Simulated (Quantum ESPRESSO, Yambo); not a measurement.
Two runs on FeS2 (Marcasite).

The database entry behind the starting cell differs from later determinations by our own check (an axis about 0.6 % short against later determinations), so it need not match the best structure at ambient conditions.

```cif
data_structure
_symmetry_space_group_name_H-M 'P 1'
_symmetry_Int_Tables_number 1
_cell_length_a 4.4400
_cell_length_b 5.3900
_cell_length_c 3.3700
_cell_angle_alpha 90.000
_cell_angle_beta 90.000
_cell_angle_gamma 90.000
_cell_volume 80.65
loop_
_atom_site_label
_atom_site_type_symbol
_atom_site_fract_x
_atom_site_fract_y
_atom_site_fract_z
_atom_site_occupancy
Fe1 Fe 0.00000 0.00000 0.00000 1
Fe2 Fe 0.50000 0.50000 0.50000 1
S3 S 0.20300 0.37500 0.00000 1
S4 S 0.29700 0.87500 0.50000 1
S5 S 0.79700 0.62500 0.00000 1
S6 S 0.70300 0.12500 0.50000 1
```

The cell and positions come from the Crystallography Open Database and are kept as given unless a step says otherwise.

The first (Yambo, G0W0 on PBE, norm-conserving files, 4×2×4 mesh, 165 bands, screening to 136.1 eV, Godby-Needs plasmon pole) moved the gap on the mesh from 0.83 eV to 0.42 eV.

**Question.** What gap does the second give (Yambo, one-shot COHSEX on PBE, norm-conserving files, 4×2×4 mesh, 165 bands, screening to 136.1 eV, static)?

0.45 eV, that is +0.02 eV from the first. The static limit lacks the factor Z and usually overshoots.

In the one-shot COHSEX run levels were corrected at 3 k points alone, so a gap called «on the mesh» is the least over those, and an edge elsewhere would be missed.

The 4×2×4 mesh is coarse for this cell, which bears on the long-range parts of exchange and screening.

Wall times in the study that this comes from, which may hold more runs than are used here (PBE, FeS2, 6 atoms, cutoff 82 Ry), all on 4 MPI ranks of Intel Xeon 6975P-C (Granite Rapids), shared host:

| program | run | k-mesh | bands | wall time |
| --- | --- | --- | --- | --- |
| Quantum ESPRESSO's pw.x | SCF | 6×4×6 | – | 83 s |
| Quantum ESPRESSO's pw.x | states at fixed density | 4×2×4 | 364 | 2.5 min |

Each time is that of one step. Some steps read the files of earlier runs, which need not all be listed here.

[Paths, hosts, dates, memory and timing lines, banners, echoed tables and standing remarks are left out of the program output.]

[Logs are printed without paths, hosts, clocks, repeated set-up lines and the standing remarks that a program may print on its own settings, such as how far it seeks lower states.]

[Runs of the session that timed out or met a known fault of the program may be left out.]

[Hosts, paths, dates, database ids (printed as entryN), source tags and the programs' standing remarks are cut or masked in the printed files.]

[This study's Quantum ESPRESSO runs used version 7.5.]
